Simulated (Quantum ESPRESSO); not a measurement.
# BaF2 (Frankdicksonite): modes at Γ and the response to a field, part 4 of 5

Which modes does BaF2 (Frankdicksonite) have at the zone centre?

Quantum ESPRESSO 7.5; DFT PBE, scalar-relativistic, plane waves, PseudoDojo norm-conserving pseudopotentials.

So far. Step 6 (Zone-centre analysis): The rule moves no optical mode by more than 0.1 cm⁻¹. Step 9 (Modes along a direction of q (1 0 0)): The field moves one mode, from 166 to 323 cm⁻¹; the others stay.

## 11. Zone-centre response, volume × 0.94

It starts from a fresh copy of the ground state of step 10.

Input file ph.in:

```
phonons
&INPUTPH
  prefix = 'x'
  outdir = './tmp'
  fildyn = 's.dyn'
  tr2_ph = 1.0d-18
  epsil  = .true.
/
0.000000000000 0.000000000000 0.000000000000
```

Launch:

```bash
> OMP_NUM_THREADS=1 mpirun -n 4 ph.x -nk 4 -in ph.in > ph.out
```

Log:

```text
[banners, grids, parts of the stress and lines that vanish by symmetry left out]
[banner, memory and clock lines left out]
Program PHONON v.7.5

     ./tmp/x.save/

     IMPORTANT: XC functional enforced from input :
     Exchange-correlation= PBE
                           (   1   4   3   4   0   0   0)
     Any further DFT definition will be discarded
     Please, verify this is what you really want

     G-vector sticks info

     Reading collected, re-writing distributed wavefunctions in ./tmp/

     Number and degeneracy of irreps per q-point
       N         xq(1)         xq(2)         xq(3)   N irreps
       1   0.000000000   0.000000000   0.000000000       3
        3   3   3

     Calculation of q =    0.0000000   0.0000000   0.0000000

     phonons

     bravais-lattice index     =            0
     lattice parameter (alat)  =       8.1945  a.u.
     unit-cell volume          =     389.0897 (a.u.)^3
     number of atoms/cell      =            3
     number of atomic types    =            2
     kinetic-energy cut-off    =      92.0000  Ry
     charge density cut-off    =     368.0000  Ry
     convergence threshold     =      1.0E-18
     beta                      =       0.7000
     number of iterations used =            4
     Exchange-correlation= PBE
                           (   1   4   3   4   0   0   0)

     celldm(1)=    8.19448  celldm(2)=    0.00000  celldm(3)=    0.00000
     celldm(4)=    0.00000  celldm(5)=    0.00000  celldm(6)=    0.00000

     crystal axes: (cart. coord. in units of alat)
               a(1) = ( -0.7071  0.0000  0.7071 )
               a(2) = (  0.0000  0.7071  0.7071 )
               a(3) = ( -0.7071  0.7071  0.0000 )

     reciprocal axes: (cart. coord. in units 2 pi/alat)
               b(1) = ( -0.7071 -0.7071  0.7071 )
               b(2) = (  0.7071  0.7071  0.7071 )
               b(3) = ( -0.7071  0.7071 -0.7071 )

     Atoms inside the unit cell:

     Cartesian axes

     site n.  atom      mass           positions (alat units)
        1  Ba    137.3270   tau(    1) = (    0.00000    0.00000    0.00000  )
        2  F      18.9984   tau(    2) = (   -1.06066    1.06066    1.06066  )
        3  F      18.9984   tau(    3) = (   -0.35355    0.35355    0.35355  )

     Computing dynamical matrix for
                    q = (   0.0000000   0.0000000   0.0000000 )

     49 Sym.Ops. (with q -> -q+G )

     G cutoff =  625.9379  (  46271 G-vectors)     FFT grid: ( 54, 54, 54)
     number of k points=    29
                       cart. coord. in units 2pi/alat
        k(    1) = (   0.0000000   0.0000000   0.0000000), wk =   0.0039062
        k(    2) = (  -0.0883883   0.0883883  -0.0883883), wk =   0.0312500
        k(    3) = (  -0.1767767   0.1767767  -0.1767767), wk =   0.0312500
        [... further k-points left out ...]

     PseudoPot. # 1 for Ba read from file:
     ./pseudo/Ba.upf
     Pseudo is Norm-conserving + core correction, Zval = 10.0
     Using radial grid of 1958 points,  6 beta functions with:
                l(1) =   0
                l(2) =   0
                l(3) =   1
                l(4) =   1
                l(5) =   2
                l(6) =   2

     PseudoPot. # 2 for F  read from file:
     ./pseudo/F.upf
     Pseudo is Norm-conserving + core correction, Zval =  7.0
     Using radial grid of  832 points,  5 beta functions with:
                l(1) =   0
                l(2) =   0
                l(3) =   1
                l(4) =   1
                l(5) =   2

     Mode symmetry, O_h (m-3m)  point group:

     Electric field:
     Dielectric constant
     Born effective charges as d Force / d E

     Atomic displacements:
     There are    3 irreducible representations

     Representation     1      3 modes -  To be done

     Representation     2      3 modes -  To be done

     Representation     3      3 modes -  To be done

     Alpha used in Ewald sum =   2.8000

     Electric Fields Calculation

      iter #   1   av.it.:   6.8
      thresh= 1.000E-02 alpha_mix =  0.700 |ddv_scf|^2 =  3.911E-08

      iter #   2   av.it.:  13.1
      thresh= 1.978E-05 alpha_mix =  0.700 |ddv_scf|^2 =  3.880E-09

      iter #   3   av.it.:  13.0
      thresh= 6.229E-06 alpha_mix =  0.700 |ddv_scf|^2 =  1.370E-10

      iter #   4   av.it.:  12.5
      thresh= 1.170E-06 alpha_mix =  0.700 |ddv_scf|^2 =  2.506E-12

      iter #   5   av.it.:  12.4
      thresh= 1.583E-07 alpha_mix =  0.700 |ddv_scf|^2 =  2.802E-14

      iter #   6   av.it.:  13.4
      thresh= 1.674E-08 alpha_mix =  0.700 |ddv_scf|^2 =  3.854E-16

      iter #   7   av.it.:  12.5
      thresh= 1.963E-09 alpha_mix =  0.700 |ddv_scf|^2 =  3.174E-17

      iter #   8   av.it.:  12.7
      thresh= 5.634E-10 alpha_mix =  0.700 |ddv_scf|^2 =  6.189E-20

     End of electric fields calculation

          Dielectric constant in cartesian axis

          (       2.379176163      -0.000000000      -0.000000000 )
          (      -0.000000000       2.379176163       0.000000000 )
          (      -0.000000000       0.000000000       2.379176163 )

          Effective charges (d Force / dE) in cartesian axis without acoustic sum rule applied (asr)

           atom    1  Ba    Mean Z*:        2.60707
      Ex  (        2.60707        0.00000        0.00000 )
      Ey  (        0.00000        2.60707        0.00000 )
      Ez  (        0.00000       -0.00000        2.60707 )
           atom    2  F     Mean Z*:       -1.30370
      Ex  (       -1.30370        0.00000       -0.00000 )
      Ey  (        0.00000       -1.30370       -0.00000 )
      Ez  (        0.00000       -0.00000       -1.30370 )
           atom    3  F     Mean Z*:       -1.30370
      Ex  (       -1.30370        0.00000        0.00000 )
      Ey  (        0.00000       -1.30370       -0.00000 )
      Ez  (        0.00000       -0.00000       -1.30370 )

          Effective charges Sum: Mean:       -0.00033
             -0.00033        0.00000        0.00000
              0.00000       -0.00033       -0.00000
              0.00000       -0.00000       -0.00033

          Effective charges (d Force / dE) in cartesian axis with asr applied:
           atom    1  Ba    Mean Z*:        2.60719
      E*x (        2.60719        0.00000       -0.00000 )
      E*y (        0.00000        2.60719        0.00000 )
      E*z (       -0.00000        0.00000        2.60719 )
           atom    2  F     Mean Z*:       -1.30359
      E*x (       -1.30359       -0.00000       -0.00000 )
      E*y (       -0.00000       -1.30359       -0.00000 )
      E*z (       -0.00000       -0.00000       -1.30359 )
           atom    3  F     Mean Z*:       -1.30359
      E*x (       -1.30359       -0.00000        0.00000 )
      E*y (        0.00000       -1.30359        0.00000 )
      E*z (        0.00000       -0.00000       -1.30359 )

     Representation #   1 modes #   1   2   3

     Self-consistent Calculation

      iter #   1   av.it.:   7.4
      thresh= 1.000E-02 alpha_mix =  0.700 |ddv_scf|^2 =  3.890E-07

      iter #   2   av.it.:  13.6
      thresh= 6.237E-05 alpha_mix =  0.700 |ddv_scf|^2 =  4.121E-09

      iter #   3   av.it.:  13.4
      thresh= 6.419E-06 alpha_mix =  0.700 |ddv_scf|^2 =  1.864E-11

      iter #   4   av.it.:  13.2
      thresh= 4.317E-07 alpha_mix =  0.700 |ddv_scf|^2 =  4.896E-13

      iter #   5   av.it.:  13.0
      thresh= 6.997E-08 alpha_mix =  0.700 |ddv_scf|^2 =  4.659E-15

      iter #   6   av.it.:  13.6
      thresh= 6.826E-09 alpha_mix =  0.700 |ddv_scf|^2 =  7.670E-17

[...]
End of self-consistent calculation

     Convergence has been achieved

     Representation #   2 modes #   4   5   6

     Self-consistent Calculation

[...]
End of self-consistent calculation

     Convergence has been achieved

     Representation #   3 modes #   7   8   9

     Self-consistent Calculation

      iter #   1   av.it.:   6.5
      thresh= 1.000E-02 alpha_mix =  0.700 |ddv_scf|^2 =  9.581E-08

      iter #   2   av.it.:  13.1
      thresh= 3.095E-05 alpha_mix =  0.700 |ddv_scf|^2 =  7.699E-09

      iter #   3   av.it.:  13.1
      thresh= 8.775E-06 alpha_mix =  0.700 |ddv_scf|^2 =  1.047E-10

      iter #   4   av.it.:  13.1
      thresh= 1.023E-06 alpha_mix =  0.700 |ddv_scf|^2 =  2.373E-13

      iter #   5   av.it.:  13.0
      thresh= 4.871E-08 alpha_mix =  0.700 |ddv_scf|^2 =  1.993E-15

      iter #   6   av.it.:  12.9
      thresh= 4.465E-09 alpha_mix =  0.700 |ddv_scf|^2 =  6.686E-17

      iter #   7   av.it.:  13.4
      thresh= 8.177E-10 alpha_mix =  0.700 |ddv_scf|^2 =  6.030E-19

     End of self-consistent calculation

     Convergence has been achieved

     Number of q in the star =    1
     List of q in the star:
          1   0.000000000   0.000000000   0.000000000

          Dielectric constant in cartesian axis

          (       2.379176163      -0.000000000      -0.000000000 )
          (      -0.000000000       2.379176163       0.000000000 )
          (      -0.000000000       0.000000000       2.379176163 )

          Effective charges (d Force / dE) in cartesian axis without acoustic sum rule applied (asr)

           atom    1  Ba    Mean Z*:        2.60707
      Ex  (        2.60707        0.00000        0.00000 )
      Ey  (        0.00000        2.60707        0.00000 )
      Ez  (        0.00000       -0.00000        2.60707 )
           atom    2  F     Mean Z*:       -1.30370
      Ex  (       -1.30370        0.00000       -0.00000 )
      Ey  (        0.00000       -1.30370       -0.00000 )
      Ez  (        0.00000       -0.00000       -1.30370 )
           atom    3  F     Mean Z*:       -1.30370
      Ex  (       -1.30370        0.00000        0.00000 )
      Ey  (        0.00000       -1.30370       -0.00000 )
      Ez  (        0.00000       -0.00000       -1.30370 )

          Effective charges Sum: Mean:       -0.00033
             -0.00033        0.00000        0.00000
              0.00000       -0.00033       -0.00000
              0.00000       -0.00000       -0.00033

          Effective charges (d Force / dE) in cartesian axis with asr applied:
           atom    1  Ba    Mean Z*:        2.60719
      E*x (        2.60719        0.00000       -0.00000 )
      E*y (        0.00000        2.60719        0.00000 )
      E*z (       -0.00000        0.00000        2.60719 )
           atom    2  F     Mean Z*:       -1.30359
      E*x (       -1.30359       -0.00000       -0.00000 )
      E*y (       -0.00000       -1.30359       -0.00000 )
      E*z (       -0.00000       -0.00000       -1.30359 )
           atom    3  F     Mean Z*:       -1.30359
      E*x (       -1.30359       -0.00000        0.00000 )
      E*y (        0.00000       -1.30359        0.00000 )
      E*z (        0.00000       -0.00000       -1.30359 )

     Diagonalizing the dynamical matrix

     q = (    0.000000000   0.000000000   0.000000000 )

 **************************************************************************
     freq (    1) =      -0.015864 [THz] =      -0.529180 [cm-1]
     freq (    2) =      -0.015864 [THz] =      -0.529180 [cm-1]
     freq (    3) =      -0.015864 [THz] =      -0.529180 [cm-1]
     freq (    4) =       5.891331 [THz] =     196.513645 [cm-1]
     freq (    5) =       5.891331 [THz] =     196.513645 [cm-1]
     freq (    6) =       5.891331 [THz] =     196.513645 [cm-1]
     freq (    7) =       7.719855 [THz] =     257.506629 [cm-1]
     freq (    8) =       7.719855 [THz] =     257.506629 [cm-1]
     freq (    9) =       7.719855 [THz] =     257.506629 [cm-1]
 **************************************************************************

     Mode symmetry, O_h (m-3m)  point group:

     freq (   1-   3) =         -0.5  [cm-1]   --> T_1u G_15  G_4- I
     freq (   4-   6) =        196.5  [cm-1]   --> T_1u G_15  G_4- I
     freq (   7-   9) =        257.5  [cm-1]   --> T_2g G_25' G_5+ R
```

Wall time 7.4 min (4 MPI ranks of Arm Neoverse V2, shared host); 30 min of CPU time.

Read from the output:

- miss of the charge sum rule: 3.30e-4 e
- largest acoustic frequency at the zone centre before the sum rule: -0.53 cm⁻¹
- highest optical zone-centre mode (no LO-TO term): 257.5 cm⁻¹
- lowest optical zone-centre mode: 196.5 cm⁻¹
- mean high-frequency dielectric constant: 2.379
- largest Born charge in size (third of the trace): 2.607 e

Born charge (rows field, columns displacement), before the sum rule (e), principal values of the symmetric part by kind of site:

```csv
atom,atoms with these values,low,middle,high,mean
Ba1,1,2.61,2.61,2.61,2.61
F2,2,-1.30,-1.30,-1.30,-1.30
```

In full for F2:

```
-1.30  0.00  0.00
 0.00 -1.30  0.00
 0.00  0.00 -1.30
```

High-frequency dielectric tensor:

```
2.38 0.00 0.00
0.00 2.38 0.00
0.00 0.00 2.38
```

The highest optical mode without the LO-TO term lies at 257.5 cm⁻¹, and the lowest at 196.5 cm⁻¹.

## 12. Self-consistent run for the response, volume × 0.97

Input file scf.in:

```
&CONTROL
  calculation = 'scf'
  prefix      = 'x'
  outdir      = './tmp'
  pseudo_dir  = './pseudo'
  tprnfor     = .true.
  tstress     = .true.
/
&SYSTEM
  ibrav       = 0
  nat         = 3
  ntyp        = 2
  ecutwfc     = 92.0
  occupations = 'fixed'
  nbnd        = 14
/
&ELECTRONS
  conv_thr         = 1.0d-12
  mixing_beta      = 0.7
  electron_maxstep = 100
/
ATOMIC_SPECIES
 Ba    137.3270  Ba.upf
 F      18.9984  F.upf
CELL_PARAMETERS angstrom
    -3.098529769    0.000000000    3.098529769
     0.000000000    3.098529769    3.098529769
    -3.098529769    3.098529769    0.000000000
ATOMIC_POSITIONS crystal
 Ba     0.000000000   0.000000000   0.000000000
 F      0.750000000   0.750000000   0.750000000
 F      0.250000000   0.250000000   0.250000000
K_POINTS automatic
 8 8 8 0 0 0
```

Launch:

```bash
> OMP_NUM_THREADS=1 mpirun -n 4 pw.x -nk 4 -in scf.in > scf.out
```

Log:

```text
[banners, grids, parts of the stress and lines that vanish by symmetry left out]
[banner, memory and clock lines left out]
Program PWSCF v.7.5

[...]
kinetic-energy cutoff     =      92.0000  Ry
     charge density cutoff     =     368.0000  Ry
     scf convergence threshold =      1.0E-12
[...]
Exchange-correlation= PBE
                           (   1   4   3   4   0   0   0)
[...]
48 Sym. Ops., with inversion, found
[...]
number of k points=    29
[...]
End of self-consistent calculation
[...]
highest occupied, lowest unoccupied level (ev):     3.2248   10.0443
!    total energy              =    -155.31484457 Ry
[...]
convergence has been achieved in  13 iterations
[...]
atom    1 type  1   force =    -0.00000000   -0.00000000   -0.00000000
     atom    2 type  2   force =    -0.00000000   -0.00000000    0.00000000
     atom    3 type  2   force =    -0.00000000    0.00000000   -0.00000000
     Total force =     0.000000     Total SCF correction =     0.000000
[...]
total   stress  (Ry/bohr**3)                   (kbar)     P=       17.53
[...]
XML data file, charge density, pseudopotentials, collected wavefunctions
```

It took 19 s on 4 MPI ranks.

This step gave:

| Item | Value |
| --- | --- |
| volume per atom | 19.83 Å³ |
| pressure | 1.753 GPa |
| gap on the k-mesh | 6.819 eV |

## 13. Linear response at Γ, volume × 0.97

It starts from a fresh copy of the ground state of step 12.

ph.in is that of step 11.

Launch:

```bash
> OMP_NUM_THREADS=1 mpirun -n 4 ph.x -nk 4 -in ph.in > ph.out
```

Log:

```text
[banners, grids, parts of the stress and lines that vanish by symmetry left out]
[banner, memory and clock lines left out]
Program PHONON v.7.5

[...]
Exchange-correlation= PBE
                           (   1   4   3   4   0   0   0)
[...]
kinetic-energy cut-off    =      92.0000  Ry
     charge density cut-off    =     368.0000  Ry
     convergence threshold     =      1.0E-18
[...]
Exchange-correlation= PBE
                           (   1   4   3   4   0   0   0)
[...]
q = (   0.0000000   0.0000000   0.0000000 )
     49 Sym.Ops. (with q -> -q+G )
     G cutoff =  639.1859  (  47831 G-vectors)     FFT grid: ( 54, 54, 54)
     number of k points=    29
[...]
Mode symmetry, O_h (m-3m)  point group:
[...]
Dielectric constant
[...]
End of electric fields calculation
          Dielectric constant in cartesian axis
          (       2.349400597      -0.000000000       0.000000000 )
[...]
Effective charges Sum: Mean:       -0.00032
[...]
Effective charges (d Force / dE) in cartesian axis with asr applied:
           atom    1  Ba    Mean Z*:        2.58744
[...]
atom    2  F     Mean Z*:       -1.29372
[...]
atom    3  F     Mean Z*:       -1.29372
[...]
q = (    0.000000000   0.000000000   0.000000000 )
[...]
freq (    1) =      -0.053414 [THz] =      -1.781686 [cm-1]
     freq (    2) =      -0.053414 [THz] =      -1.781686 [cm-1]
     freq (    3) =      -0.053414 [THz] =      -1.781686 [cm-1]
     freq (    4) =       5.429531 [THz] =     181.109653 [cm-1]
     freq (    5) =       5.429531 [THz] =     181.109653 [cm-1]
     freq (    6) =       5.429531 [THz] =     181.109653 [cm-1]
     freq (    7) =       7.335443 [THz] =     244.684040 [cm-1]
     freq (    8) =       7.335443 [THz] =     244.684040 [cm-1]
     freq (    9) =       7.335443 [THz] =     244.684040 [cm-1]
[...]
Mode symmetry, O_h (m-3m)  point group:
     freq (   1-   3) =         -1.8  [cm-1]   --> T_1u G_15  G_4- I
     freq (   4-   6) =        181.1  [cm-1]   --> T_1u G_15  G_4- I
     freq (   7-   9) =        244.7  [cm-1]   --> T_2g G_25' G_5+ R
```

Wall time 7.5 min (4 MPI ranks); 30 min of CPU time.

Numbers from this step:

```
largest acoustic frequency at the zone centre before the sum rule : -1.78 cm⁻¹
highest optical zone-centre mode (no LO-TO term)                  : 244.7 cm⁻¹
lowest optical zone-centre mode                                   : 181.1 cm⁻¹
mean high-frequency dielectric constant                           : 2.349
largest Born charge in size (third of the trace)                  : 2.587 e
```

Born charge (rows field, columns displacement), before the sum rule (e), principal values of the symmetric part by kind of site:

```csv
atom,atoms with these values,low,middle,high,mean
Ba1,1,2.59,2.59,2.59,2.59
F2,2,-1.29,-1.29,-1.29,-1.29
```

In full for Ba1:

```
2.59 0.00 0.00
0.00 2.59 0.00
0.00 0.00 2.59
```

The highest optical mode without the LO-TO term lies at 244.7 cm⁻¹, -12.8 from the run before, and the lowest at 181.1 cm⁻¹.

## 14. Self-consistent run for the response, volume × 1.03

scf.in: that of step 12 with these lines changed.

```diff
@@ -25,5 +25,5 @@
 CELL_PARAMETERS angstrom
-    -3.098529769    0.000000000    3.098529769
-     0.000000000    3.098529769    3.098529769
-    -3.098529769    3.098529769    0.000000000
+    -3.161143200    0.000000000    3.161143200
+     0.000000000    3.161143200    3.161143200
+    -3.161143200    3.161143200    0.000000000
 ATOMIC_POSITIONS crystal
```

Launch:

```bash
> OMP_NUM_THREADS=1 mpirun -n 4 pw.x -nk 4 -in scf.in > scf.out
```

Log:

```text
[banners, grids, parts of the stress and lines that vanish by symmetry left out]
[banner, memory and clock lines left out]
Program PWSCF v.7.5

[...]
kinetic-energy cutoff     =      92.0000  Ry
     charge density cutoff     =     368.0000  Ry
     scf convergence threshold =      1.0E-12
[...]
Exchange-correlation= PBE
                           (   1   4   3   4   0   0   0)
[...]
48 Sym. Ops., with inversion, found
[...]
number of k points=    29
[...]
End of self-consistent calculation
[...]
highest occupied, lowest unoccupied level (ev):     2.6864    9.2407
!    total energy              =    -155.31492464 Ry
[...]
convergence has been achieved in  11 iterations
[...]
atom    1 type  1   force =     0.00000000    0.00000000   -0.00000000
     atom    2 type  2   force =     0.00000000   -0.00000000   -0.00000000
     atom    3 type  2   force =    -0.00000000    0.00000000    0.00000000
     Total force =     0.000000     Total SCF correction =     0.000000
[...]
total   stress  (Ry/bohr**3)                   (kbar)     P=      -14.84
[...]
XML data file, charge density, pseudopotentials, collected wavefunctions
```

Elapsed: 17 s, on 4 MPI ranks; 67 s of CPU time.

Read from the output:

| Quantity | Value |
| --- | --- |
| volume per atom | 21.06 Å³ |
| pressure | -1.484 GPa |
| gap on the k-mesh | 6.554 eV |

(Continued in part 5 of 5.)

[Host names and launcher messages were left out of these logs when they were recorded.]

[Logs are printed without paths, hosts, clocks, repeated set-up lines and the standing remarks that a program may print on its own settings, such as how far it seeks lower states.]

[Hosts, paths, dates, database ids (printed as entryN), source tags and the programs' standing remarks are cut or masked in the printed files.]
